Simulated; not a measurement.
## Charge state +2 of S_Cd in CdS (F-43m)

Wanted: the geometry of S_Cd at charge +2 in CdS (F-43m), and the states that it brings. We take a cell of 54 host atoms with 1 Cd taken out and 1 S put in.

Method: plane-wave PAW DFT, r2SCAN; relaxation and single points of a defect supercell at fixed charge in a uniform background.

## Step 1: The starting structure

The cell holds 54 atoms: 26 Cd and 28 S. Cell: a = 12.471 Å, b = 12.471 Å, c = 12.471 Å, α = 60.0°, β = 60.0°, γ = 60.0°. It derives from CdS (space group F-43m). Nearest the centre at fractional (0.667, 0.333, 0.667): S47 at 0.00 Å, S40 at 2.55 Å, S22 at 2.55 Å, S28 at 2.55 Å, S24 at 2.55 Å, Cd45 at 4.16 Å, Cd37 at 4.16 Å, Cd51 at 4.16 Å. The cell carries charge +2.

Screening for the image-charge correction: ε∞ = 6.49, ε0 = 10.34, computed on the host (DFPT, PBEsol, on the r2SCAN cell), and a cell off the functional's own equilibrium shifts the ionic part.

The cell's shortest repeat is 12.5 Å.

## Step 2: Relaxing the atoms, r2SCAN

Random displacements of about 0.05 Å break the site symmetry at the start, so that the relaxation can reach a distorted minimum if there is one. Forces are taken at one point at (¼, ¼, ¼). The cell holds 2 electrons fewer than the neutral one, with a uniform background that keeps it neutral on the whole.

File qp2.relax/input.yaml:

```yaml
crystal:
  lattice:
    - [0.0, 8.81802939, 8.81802939]
    - [8.81802939, 0.0, 8.81802939]
    - [8.81802939, 8.81802939, 0.0]
  atoms:
    - { symbol: Cd, position: [0.0, 0.0, 0.0] }
    - { symbol: S, position: [0.25, 0.25, 0.25] }
    - { symbol: Cd, position: [0.0, 0.0, 0.33333333] }
    - { symbol: S, position: [0.25, 0.25, 0.58333333] }
    - { symbol: Cd, position: [0.0, 0.0, 0.66666667] }
    - { symbol: S, position: [0.25, 0.25, 0.91666667] }
    - { symbol: Cd, position: [0.0, 0.33333333, 0.0] }
    - { symbol: S, position: [0.25, 0.58333333, 0.25] }
    - { symbol: Cd, position: [0.0, 0.33333333, 0.33333333] }
    - { symbol: S, position: [0.25, 0.58333333, 0.58333333] }
    - { symbol: Cd, position: [0.0, 0.33333333, 0.66666667] }
    - { symbol: S, position: [0.25, 0.58333333, 0.91666667] }
    - { symbol: Cd, position: [0.0, 0.66666667, 0.0] }
    - { symbol: S, position: [0.25, 0.91666667, 0.25] }
    - { symbol: Cd, position: [0.0, 0.66666667, 0.33333333] }
    - { symbol: S, position: [0.25, 0.91666667, 0.58333333] }
    - { symbol: Cd, position: [0.0, 0.66666667, 0.66666667] }
    - { symbol: S, position: [0.25, 0.91666667, 0.91666667] }
    - { symbol: Cd, position: [0.33333333, 0.0, 0.0] }
    - { symbol: S, position: [0.58333333, 0.25, 0.25] }
    - { symbol: Cd, position: [0.33333333, 0.0, 0.33333333] }
    - { symbol: S, position: [0.58333333, 0.25, 0.58333333] }
    - { symbol: Cd, position: [0.33333333, 0.0, 0.66666667] }
    - { symbol: S, position: [0.58333333, 0.25, 0.91666667] }
    - { symbol: Cd, position: [0.33333333, 0.33333333, 0.0] }
    - { symbol: S, position: [0.58333333, 0.58333333, 0.25] }
    - { symbol: Cd, position: [0.33333333, 0.33333333, 0.33333333] }
    - { symbol: S, position: [0.58333333, 0.58333333, 0.58333333] }
    - { symbol: Cd, position: [0.33333333, 0.33333333, 0.66666667] }
    - { symbol: S, position: [0.58333333, 0.58333333, 0.91666667] }
    - { symbol: Cd, position: [0.33333333, 0.66666667, 0.0] }
    - { symbol: S, position: [0.58333333, 0.91666667, 0.25] }
    - { symbol: Cd, position: [0.33333333, 0.66666667, 0.33333333] }
    - { symbol: S, position: [0.58333333, 0.91666667, 0.58333333] }
    - { symbol: Cd, position: [0.33333333, 0.66666667, 0.66666667] }
    - { symbol: S, position: [0.58333333, 0.91666667, 0.91666667] }
    - { symbol: Cd, position: [0.66666667, 0.0, 0.0] }
    - { symbol: S, position: [0.91666667, 0.25, 0.25] }
    - { symbol: Cd, position: [0.66666667, 0.0, 0.33333333] }
    - { symbol: S, position: [0.91666667, 0.25, 0.58333333] }
    - { symbol: Cd, position: [0.66666667, 0.0, 0.66666667] }
    - { symbol: S, position: [0.91666667, 0.25, 0.91666667] }
    - { symbol: Cd, position: [0.66666667, 0.33333333, 0.0] }
    - { symbol: S, position: [0.91666667, 0.58333333, 0.25] }
    - { symbol: Cd, position: [0.66666667, 0.33333333, 0.33333333] }
    - { symbol: S, position: [0.91666667, 0.58333333, 0.58333333] }
    - { symbol: S, position: [0.66666667, 0.33333333, 0.66666667] }
    - { symbol: S, position: [0.91666667, 0.58333333, 0.91666667] }
    - { symbol: Cd, position: [0.66666667, 0.66666667, 0.0] }
    - { symbol: S, position: [0.91666667, 0.91666667, 0.25] }
    - { symbol: Cd, position: [0.66666667, 0.66666667, 0.33333333] }
    - { symbol: S, position: [0.91666667, 0.91666667, 0.58333333] }
    - { symbol: Cd, position: [0.66666667, 0.66666667, 0.66666667] }
    - { symbol: S, position: [0.91666667, 0.91666667, 0.91666667] }
  host:
    repeats: [3, 3, 3]
    atoms:
      - { symbol: Cd, position: [0.0, 0.0, 0.0] }
      - { symbol: S, position: [0.75, 0.75, 0.75] }
total_charge: 2
basis:
  ecutwfc: 500
  xc_grid: 2
hamiltonian:
  xc: r2scan
  pseudopotentials: { kind: paw, paw: { folder: soft_1 } }
kpoints:
  mp_grid: { grid: [1, 1, 1], shift: [0.25, 0.25, 0.25] }
scf:
  occupations: { method: fixed }
  max_iter: 100
output:
  forces: true
  charged_corrections:
    epsilon: 6.49
    static_epsilon: 10.34
    defect_position: [0.666667, 0.333333, 0.666667]
relax:
  f_tol: 0.02
  max_steps: 80
  random_displacement: { amplitude: 0.05, seed: 2307 }
checkpoint:
  write: "../qp2.relax.run"
  compress: false
  write_wavefunctions: true
  write_every: 100000
```

Command:

```bash
$ dft run input.yaml --threads 5 --pin off --max-ram 37683MiB --backend cuda --events-out ev --progress --plain --runs-dir out
```

Numbers of over 12 decimals in the logs are rounded to 6 here.

The program printed:

```text
[... repeated set-up lines and file paths are left out, and long positions are rounded to six places ...]
Engine: dft, x86_64-unknown-linux-gnu
Pseudopotentials: kind: paw
Pseudopotential: Cd, paw, valence charge 20, recommended cutoff 500 eV (meta_gga), soft_1/Cd.paw
Pseudopotential: S, paw, valence charge 6, recommended cutoff 500 eV (meta_gga), soft_1/S.paw
Functional definition: r2SCAN
  parameter k0 = 0.174
  parameter k1 = 0.065
  parameter a1 = 4.9479
  exchange = r2scan_x(k0 = k0, k1 = k1, a1 = a1)
  correlation = r2scan_c
device memory: the entry about to start is reckoned to put 6.4 GiB on a device that reports 66.6 GiB free
GPU FFT provider: cuFFT
GPU libraries: cuBLAS 13.8.2, cuFFT 12.4.0, cuSOLVER 12.3.4
Crystal: 54 atoms, lattice volume = 1371.338 Å³
Basis set: ecut = 500 eV, 34717 PW (Γ), exchange–correlation on 192×192×192 points (8 copies of the dense FFT grid, shifted against one another)
Bands: 412, of which v1, the nominal top of the filled ones, is band 343 counted from 1 (342 counted from 0)
Symmetry: 1 space group operations
k-points: 1
Non-local potential: Cd, projectors of the file, l = 0: 3, l = 1: 2, l = 2: 2, l = 3: 1
Non-local potential: S, projectors of the file, l = 0: 2, l = 1: 2, l = 2: 1
PAW form: soft (Blöchl's): semilocal exchange-correlation on the pseudo side does not see the compensation charge
PAW frozen core: Cd, regenerated for the run's functional (the file was generated under x = pbe(κ = 0.804, μ = 0.219515), c = pbe(β = 0.066725))
PAW frozen core: S, regenerated for the run's functional (the file was generated under x = pbe(κ = 0.804, μ = 0.219515), c = pbe(β = 0.066725))
PAW one-centre angular grid: Cd, 590 points (default); XC on 160 Gauss nodes
PAW one-centre angular grid: S, 302 points (default); XC on 160 Gauss nodes
Initial density: superposition of atomic densities (chi_scale 0.1, normalization cell, long waves kept (reshape's long-wave potential 0.33 eV rms))
Initial wavefunctions: pseudopotential atomic-orbital guess
GPU buffer pool allocated for 884736 grid points (all kernels)
GPU transforms: local potential: pruned to the plane-wave sphere, on 90×90×90; band sums: pruned to the plane-wave sphere, on 96×96×96
Functional: x = r2scan, c = r2scan; τ floored in thin density (d = 2e-4 eV/Å³)
SCF iter   1: F=—  HF=-240398.001279 eV  |F-HF|=—  |Δ(HF+E_count)|=         —  Δρ=4.54e-2  dr2=5.71e1  dr2_τ=6.97e-1  ethr=3.10e-3  ⟨swp⟩=5.0  Hψ=1191  notcnv=0  defer=66
preconditioner: auto → Resta (q_TF=auto, 2.431 Å⁻¹)  ε∞=4.1  [insulator: Δε(μ)=1.088 eV  Ē_g=12.427 eV  n_scr=330 (ndim 8)  ℏωp=21.9 eV  f_vac=0.076  ε∞_Penn≈4.1]
SCF iter   2: F=—  HF=-240387.251039 eV  |F-HF|=—  |Δ(HF+E_count)|=    1.08e1  Δρ=1.81e-2  dr2=5.70e0  dr2_τ=5.97e-1  ethr=3.10e-3  ⟨swp⟩=4.0  Hψ=705  notcnv=0  defer=67
SCF iter   3: F=—  HF=-240387.105092 eV  |F-HF|=—  |Δ(HF+E_count)|=   1.46e-1  Δρ=8.44e-3  dr2=1.13e0  dr2_τ=5.44e-2  ethr=8.31e-4  ⟨swp⟩=3.0  Hψ=701  notcnv=0  defer=67
SCF iter   4: F=—  HF=-240387.183724 eV  |F-HF|=—  |Δ(HF+E_count)|=   7.86e-2  Δρ=2.84e-3  dr2=2.11e-1  dr2_τ=1.31e-2  ethr=1.65e-4  ⟨swp⟩=3.0  Hψ=700  notcnv=0  defer=67
SCF iter   5: F=—  HF=-240387.199036 eV  |F-HF|=—  |Δ(HF+E_count)|=   1.53e-2  Δρ=1.33e-3  dr2=7.09e-2  dr2_τ=3.13e-3  ethr=3.07e-5  ⟨swp⟩=4.0  Hψ=592  notcnv=0  defer=67
SCF iter   6: F=—  HF=-240387.183036 eV  |F-HF|=—  |Δ(HF+E_count)|=   1.60e-2  Δρ=4.80e-4  dr2=4.26e-3  dr2_τ=2.00e-4  ethr=1.03e-5  ⟨swp⟩=3.0  Hψ=543  notcnv=0  defer=67
SCF iter   7: F=—  HF=-240387.203478 eV  |F-HF|=—  |Δ(HF+E_count)|=   2.04e-2  Δρ=2.65e-4  dr2=2.55e-3  dr2_τ=1.11e-4  ethr=6.21e-7  ⟨swp⟩=3.0  Hψ=589  notcnv=0  defer=67
SCF iter   8: F=—  HF=-240387.203306 eV  |F-HF|=—  |Δ(HF+E_count)|=   1.72e-4  Δρ=6.86e-5  dr2=1.11e-4  dr2_τ=4.78e-6  ethr=3.71e-7  ⟨swp⟩=3.0  Hψ=585  notcnv=0  defer=67
SCF iter   9: F=—  HF=-240387.203339 eV  |F-HF|=—  |Δ(HF+E_count)|=   3.35e-5  Δρ=3.11e-5  dr2=4.08e-5  dr2_τ=1.50e-6  ethr=1.62e-8  ⟨swp⟩=2.0  Hψ=586  notcnv=0  defer=67
SCF iter  10: F=-240387.203335 eV  HF=-240387.203338 eV  |F-HF|=2.95e-6  |Δ(HF+E_count)|=   1.28e-6  Δρ=1.31e-5  dr2=4.95e-6  dr2_τ=3.01e-7  ethr=1.46e-9  ⟨swp⟩=3.0  Hψ=1395  notcnv=0
SCF 1 converged in 10 iterations: F = -240387.203335 eV  dr2 = 4.95e-6
  greatest PAW one-centre occupation: 1.002 electrons in one spin orbital (limit 2), on the Cd atom at site 42 (counted from 0), in its partial waves of l = 0
relax step   1: F+E_penalty+E_count = -240387.20333526 eV  Δ(F+E_penalty+E_count) = +0.000e0 eV  max|allowed force component| = 1.105e0 eV/Å  Δτ_max = 0.0000 Å  (10 SCF iters, dr2 threshold 1.00e-5 eV, accepted)
[... the SCF cycles and remarks between the steps are left out from here to the last step ...]
relax step   2: F+E_penalty+E_count = -240388.21207548 eV  Δ(F+E_penalty+E_count) = -1.009e0 eV  max|allowed force component| = 5.901e-1 eV/Å  Δτ_max = 0.1666 Å  (6 SCF iters, dr2 threshold 7.63e-5 eV, accepted)
relax step   3: F+E_penalty+E_count = -240388.39196591 eV  Δ(F+E_penalty+E_count) = -1.799e-1 eV  max|allowed force component| = 3.375e-1 eV/Å  Δτ_max = 0.1879 Å  (6 SCF iters, dr2 threshold 2.18e-5 eV, accepted)
relax step   4: F+E_penalty+E_count = -240388.52574607 eV  Δ(F+E_penalty+E_count) = -1.338e-1 eV  max|allowed force component| = 3.806e-1 eV/Å  Δτ_max = 0.1529 Å  (6 SCF iters, dr2 threshold 3.25e-5 eV, accepted)
relax step   5: F+E_penalty+E_count = -240388.58082486 eV  Δ(F+E_penalty+E_count) = -5.508e-2 eV  max|allowed force component| = 9.660e-1 eV/Å  Δτ_max = 0.1954 Å  (6 SCF iters, dr2 threshold 4.74e-5 eV, accepted)
relax step   6: F+E_penalty+E_count = -240388.64842677 eV  Δ(F+E_penalty+E_count) = -6.760e-2 eV  max|allowed force component| = 2.195e-1 eV/Å  Δτ_max = 0.1424 Å  (5 SCF iters, dr2 threshold 1.00e-4 eV, accepted)
relax step   7: F+E_penalty+E_count = -240388.67264549 eV  Δ(F+E_penalty+E_count) = -2.422e-2 eV  max|allowed force component| = 1.227e-1 eV/Å  Δτ_max = 0.0877 Å  (7 SCF iters, dr2 threshold 3.01e-6 eV, accepted)
relax step   8: F+E_penalty+E_count = -240388.67684044 eV  Δ(F+E_penalty+E_count) = -4.195e-3 eV  max|allowed force component| = 1.615e-1 eV/Å  Δτ_max = 0.0415 Å  (7 SCF iters, dr2 threshold 9.41e-7 eV, accepted)
relax step   9: F+E_penalty+E_count = -240388.68597757 eV  Δ(F+E_penalty+E_count) = -9.137e-3 eV  max|allowed force component| = 1.332e-1 eV/Å  Δτ_max = 0.0933 Å  (7 SCF iters, dr2 threshold 8.14e-6 eV, accepted)
relax step  10: F+E_penalty+E_count = -240388.69173832 eV  Δ(F+E_penalty+E_count) = -5.761e-3 eV  max|allowed force component| = 5.423e-2 eV/Å  Δτ_max = 0.0492 Å  (6 SCF iters, dr2 threshold 1.21e-5 eV, accepted)
relax step  11: F+E_penalty+E_count = -240388.69343556 eV  Δ(F+E_penalty+E_count) = -1.697e-3 eV  max|allowed force component| = 3.099e-2 eV/Å  Δτ_max = 0.0281 Å  (7 SCF iters, dr2 threshold 4.87e-7 eV, accepted)
relax step  12: F+E_penalty+E_count = -240388.69312321 eV  Δ(F+E_penalty+E_count) = +3.123e-4 eV  max|allowed force component| = 2.945e-2 eV/Å  Δτ_max = 0.0399 Å  (8 SCF iters, rejected (line search))
relax step  13: F+E_penalty+E_count = -240388.69423512 eV  Δ(F+E_penalty+E_count) = -7.996e-4 eV  max|allowed force component| = 2.058e-2 eV/Å  Δτ_max = 0.0140 Å  (8 SCF iters, accepted)
SCF iter   1: F=—  HF=-240388.660656 eV  |F-HF|=—  |Δ(HF+E_count)|=         —  Δρ=3.76e-4  dr2=2.09e-3  dr2_τ=3.06e-2  ethr=2.51e-6  ⟨swp⟩=5.0  Hψ=965  notcnv=0  defer=67
SCF iter   2: F=—  HF=-240388.677237 eV  |F-HF|=—  |Δ(HF+E_count)|=   1.66e-2  Δρ=1.50e-4  dr2=1.94e-4  dr2_τ=3.61e-5  ethr=3.05e-7  ⟨swp⟩=2.0  Hψ=802  notcnv=0  defer=67
SCF iter   3: F=—  HF=-240388.676347 eV  |F-HF|=—  |Δ(HF+E_count)|=   8.90e-4  Δρ=8.10e-5  dr2=5.68e-5  dr2_τ=5.94e-6  ethr=2.83e-8  ⟨swp⟩=2.0  Hψ=687  notcnv=0  defer=66
SCF iter   4: F=—  HF=-240388.694665 eV  |F-HF|=—  |Δ(HF+E_count)|=   1.83e-2  Δρ=4.16e-5  dr2=2.97e-5  dr2_τ=1.70e-6  ethr=8.28e-9  ⟨swp⟩=2.0  Hψ=688  notcnv=0  defer=65
SCF iter   5: F=—  HF=-240388.694667 eV  |F-HF|=—  |Δ(HF+E_count)|=   1.89e-6  Δρ=1.05e-5  dr2=1.91e-6  dr2_τ=5.62e-8  ethr=4.33e-9  ⟨swp⟩=2.0  Hψ=688  notcnv=0  defer=65
SCF iter   6: F=—  HF=-240388.694667 eV  |F-HF|=—  |Δ(HF+E_count)|=   3.21e-7  Δρ=2.66e-6  dr2=1.53e-7  dr2_τ=2.66e-9  ethr=2.79e-10  ⟨swp⟩=2.0  Hψ=688  notcnv=0  defer=65
SCF iter   7: F=-240388.694667 eV  HF=-240388.694667 eV  |F-HF|=1.29e-8  |Δ(HF+E_count)|=   5.20e-8  Δρ=1.10e-6  dr2=2.18e-8  dr2_τ=1.38e-9  ethr=1.46e-11  ⟨swp⟩=4.0  Hψ=1338  notcnv=0
SCF 14 converged in 7 iterations: F = -240388.694667 eV  dr2 = 2.18e-8
relax step  14: F+E_penalty+E_count = -240388.69466713 eV  Δ(F+E_penalty+E_count) = -4.320e-4 eV  max|allowed force component| = 5.242e-3 eV/Å  Δτ_max = 0.0115 Å  (7 SCF iters, accepted)
NSCF: frozen V_eff on 1 k-points
the band table was solved once a step of the walk had ended and its energy, with any forces and stress, was formed, with the checks that follow a solve (2312 applications of the Hamiltonian). They found nothing against the state; [...]
iter 1 solved again at ethr=3.11e-12 eV; its pass at ethr=3.10e-3 eV (dr2=2.13e-8 eV) is discarded
SCF iter   1: F=—  HF=-240388.694667 eV  |F-HF|=—  |Δ(HF+E_count)|=         —  Δρ=1.10e-6  dr2=2.18e-8  dr2_τ=1.38e-9  ethr=3.11e-12  ⟨swp⟩=2.0  Hψ=1487  notcnv=0
SCF iter   2: F=-240388.694667 eV  HF=-240388.694667 eV  |F-HF|=1.57e-9  |Δ(HF+E_count)|=   2.68e-9  Δρ=3.57e-7  dr2=2.79e-9  dr2_τ=1.82e-10  ethr=3.11e-12  ⟨swp⟩=3.0  Hψ=1099  notcnv=0
SCF 15 converged in 2 iterations: F = -240388.694667 eV  dr2 = 2.79e-9
NSCF: frozen V_eff on 1 k-points
the band table was solved once a step of the walk had ended and its energy, with any forces and stress, was formed, with the checks that follow a solve (1640 applications of the Hamiltonian). They found nothing against the state; [...]
SCF converged after 2 iterations
Free energy (F): -240388.694667 eV
Harris-Foulkes:  -240388.694667 eV  (|F-HF|=1.57e-9)
Internal energy: -240388.694667 eV  (E = F + TS)
E sigma→0 (E₀):  -240388.694667 eV
Fermi energy:    6.151662 eV
--- Per-component energies (eV) ---
  E_band       = -14146.476877
  E_kinetic    = 14375.674912
  E_local      = -108318.075948  (includes V_loc(G=0)·N_el)
  E_nonlocal   = 4118.153226
  E_hartree    = 49306.237958
  E_xc         = -6189.222990
  E_vxc        = -8091.311767  (∫ρ·V_xc dr)
  E_paw        = -124444.545477  (= ΣΔE_a)
  E_vpaw       = -15347.187218  (= ΣTr[D̂ρ^β])
  E_aug_tail   = 0.000330  (compensation charges beyond the density's cutoff)
  E_vtau       = 503.792086  (kinetic-family band-sum trace: ∫τ·v_τ [+ j·A + Jᵃ·Aᵃ] dr)
  E_ewald      = -69219.159326
  E_core_change = -17.757351  (= ΣΔE_core)
  E_smearing   = -0.000000  (= −TS)
  E_closure    = -0.000000  (closes the sum)
  E_deformation_potential = 24.717523  (in the stress; not in F)
  Σ components = -240388.694667   (vs F -240388.694667, Δ=0.00e0)
--- Forces (eV/Å), atoms counted from 1 ---
  atom   1  Cd     0.00242413    -0.00087954    -0.00094230
  atom   2  S     -0.00176383     0.00067084     0.00059294
  [... 19 atoms left out ...]
  atom  22  S     -0.00188729    -0.00011027    -0.00185455
  [... 1 atom left out ...]
  atom  24  S     -0.00169309     0.00215495     0.00293089
  atom  25  Cd     0.00124634    -0.00071732    -0.00102853
  [... 2 atoms left out ...]
  atom  28  S     -0.00053391     0.00086441    -0.00071419
  [... 8 atoms left out ...]
  atom  37  Cd    -0.00231554     0.00002441     0.00156896
  [... 2 atoms left out ...]
  atom  40  S     -0.00521848     0.00042888    -0.00227056
  atom  41  Cd     0.00154847    -0.00152539     0.00102426
  [... 1 atom left out ...]
  atom  43  Cd     0.00094399     0.00054268     0.00187312
  [... 3 atoms left out ...]
  atom  47  S      0.00296937     0.00063690    -0.00067491
  [... 5 atoms left out ...]
  atom  53  Cd     0.00054011     0.00018710    -0.00144378
  [... 1 atom left out ...]
  max |Σ_I F_I| component: 1.79e-3 eV/Å
--- Charged-cell corrections in eV (Makov–Payne, q = +2.000 e, ε = 10.340) ---
  F (periodic)     = -240388.694667  (uncorrected; the corrections below are reported, never added to it)
  E_corr1          = +0.724079  (monopole, q²α_M/2εL)
  F Makov-Payne    = -240387.970588  (F + E_corr1; no measured alignment; for a localised charge, not one spread in a band: unchecked)
  no potential alignment in this run, which stands beside a crystal: run the host's input off dft write-host-input, and read the two finished runs by dft place-levels (neither reads a slab, a wire or a sheet, whose cell leaves a vacuum)
--- Band table (eV) ---
  k-point 0: bands = ["-98.1964", "-98.1104", "-98.1052", "-98.0513", [... 404 left out ...] "13.8197", "13.8269", "13.8471", "13.8635"]
--- Relaxed structure (14 steps of the walk, 13 accepted, 0 SCFs on fresh bases) ---
  F+E_penalty+E_count = -240388.69466713 eV   max|allowed force component| = 5.242e-3 eV/Å
  atoms:
    - { symbol: Cd, position: [0.001374, -0.002306, 0.000905] }
    - { symbol: S, position: [0.249273, 0.250118, 0.252765] }
    [... 19 atoms left out ...]
    - { symbol: S, position: [0.616101, 0.262004, 0.594726] }
    [... 1 atom left out ...]
    - { symbol: S, position: [0.585882, 0.240181, 0.925247] }
    - { symbol: Cd, position: [0.335704, 0.331898, 0.000752] }
    [... 2 atoms left out ...]
    - { symbol: S, position: [0.586588, 0.591154, 0.573354] }
    [... 8 atoms left out ...]
    - { symbol: Cd, position: [0.669041, -0.007579, 0.006686] }
    [... 2 atoms left out ...]
    - { symbol: S, position: [0.893638, 0.253956, 0.586467] }
    - { symbol: Cd, position: [0.677373, -0.021674, 0.679084] }
    [... 1 atom left out ...]
    - { symbol: Cd, position: [0.663050, 0.332315, 0.005717] }
    [... 3 atoms left out ...]
    - { symbol: S, position: [0.684389, 0.326064, 0.658782] }
    [... 5 atoms left out ...]
    - { symbol: Cd, position: [0.663467, 0.671788, 0.665915] }
    [... 1 atom left out ...]
```

The job ended after 25 s (1 × NVIDIA H100 80GB HBM3 with 5 threads of AMD EPYC 7R13 (Zen 3), shared host; peak memory 2.3 GiB).

The steps of the relaxation:

| step | energy less that of the first step (eV) | largest force component (eV/Å) |
| --- | --- | --- |
| 1 | 0.0000 | 1.1052 |
| 2 | -1.0087 | 0.5901 |
| 3 | -1.1886 | 0.3375 |
| 4 | -1.3224 | 0.3806 |
| 5 | -1.3775 | 0.9660 |
| 6 | -1.4451 | 0.2195 |
| 7 | -1.4693 | 0.1227 |
| 8 | -1.4735 | 0.1615 |
| 9 | -1.4826 | 0.1332 |
| 10 | -1.4884 | 0.0542 |
| 11 | -1.4901 | 0.0310 |
| 12 | -1.4898 | 0.0294 |
| 13 | -1.4909 | 0.0206 |
| 14 | -1.4913 | 0.0052 |

Relaxation step 12 was tried and not accepted.

The atoms that moved most (Å, from the sites as typed, ahead of the random displacement, the mean shift of all atoms taken out):

```csv
atom,dx,dy,dz,length
S22,0.205,0.384,0.390,0.584
Cd29,0.244,-0.234,-0.235,0.411
S40,0.061,-0.180,-0.173,0.258
Cd41,-0.083,0.199,-0.102,0.238
Cd45,-0.081,-0.096,0.197,0.234
Cd9,-0.090,-0.135,0.099,0.190
Cd5,-0.090,0.098,-0.134,0.188
S47,-0.135,0.082,0.087,0.180
```

The largest force component ends at 0.0052 eV/Å, within the tolerance of 0.02 eV/Å. The energy fell by 1.49 eV, counted from the randomly displaced start.

Neighbours of S47 at the end:

```csv
atom,distance (Å)
S22,2.000
S40,2.131
S28,2.701
S24,2.715
Cd11,3.981
Cd9,4.139
Cd5,4.142
Cd53,4.231
Cd43,4.238
Cd51,4.246
Cd45,4.249
Cd37,4.253
Cd41,4.259
```

Among the atoms that came to bonding distance: S22–S47 2.00 Å (from 2.55); S40–S47 2.13 Å (from 2.55).

[end of part 1 of 2]

[Logs are printed without paths, hosts, clocks, repeated set-up lines and the standing remarks that a program may print on its own settings, such as how far it seeks lower states.]

[Hosts, paths, dates, database ids (printed as entryN), source tags and the programs' standing remarks are cut or masked in the printed files.]

[A defect's name tells the site on which it was built; relaxed atoms can leave that site.]

[For some hosts the program warned that the k-mesh of the response run may be too coarse for force constants and the static dielectric constant; such warnings are not shown here.]
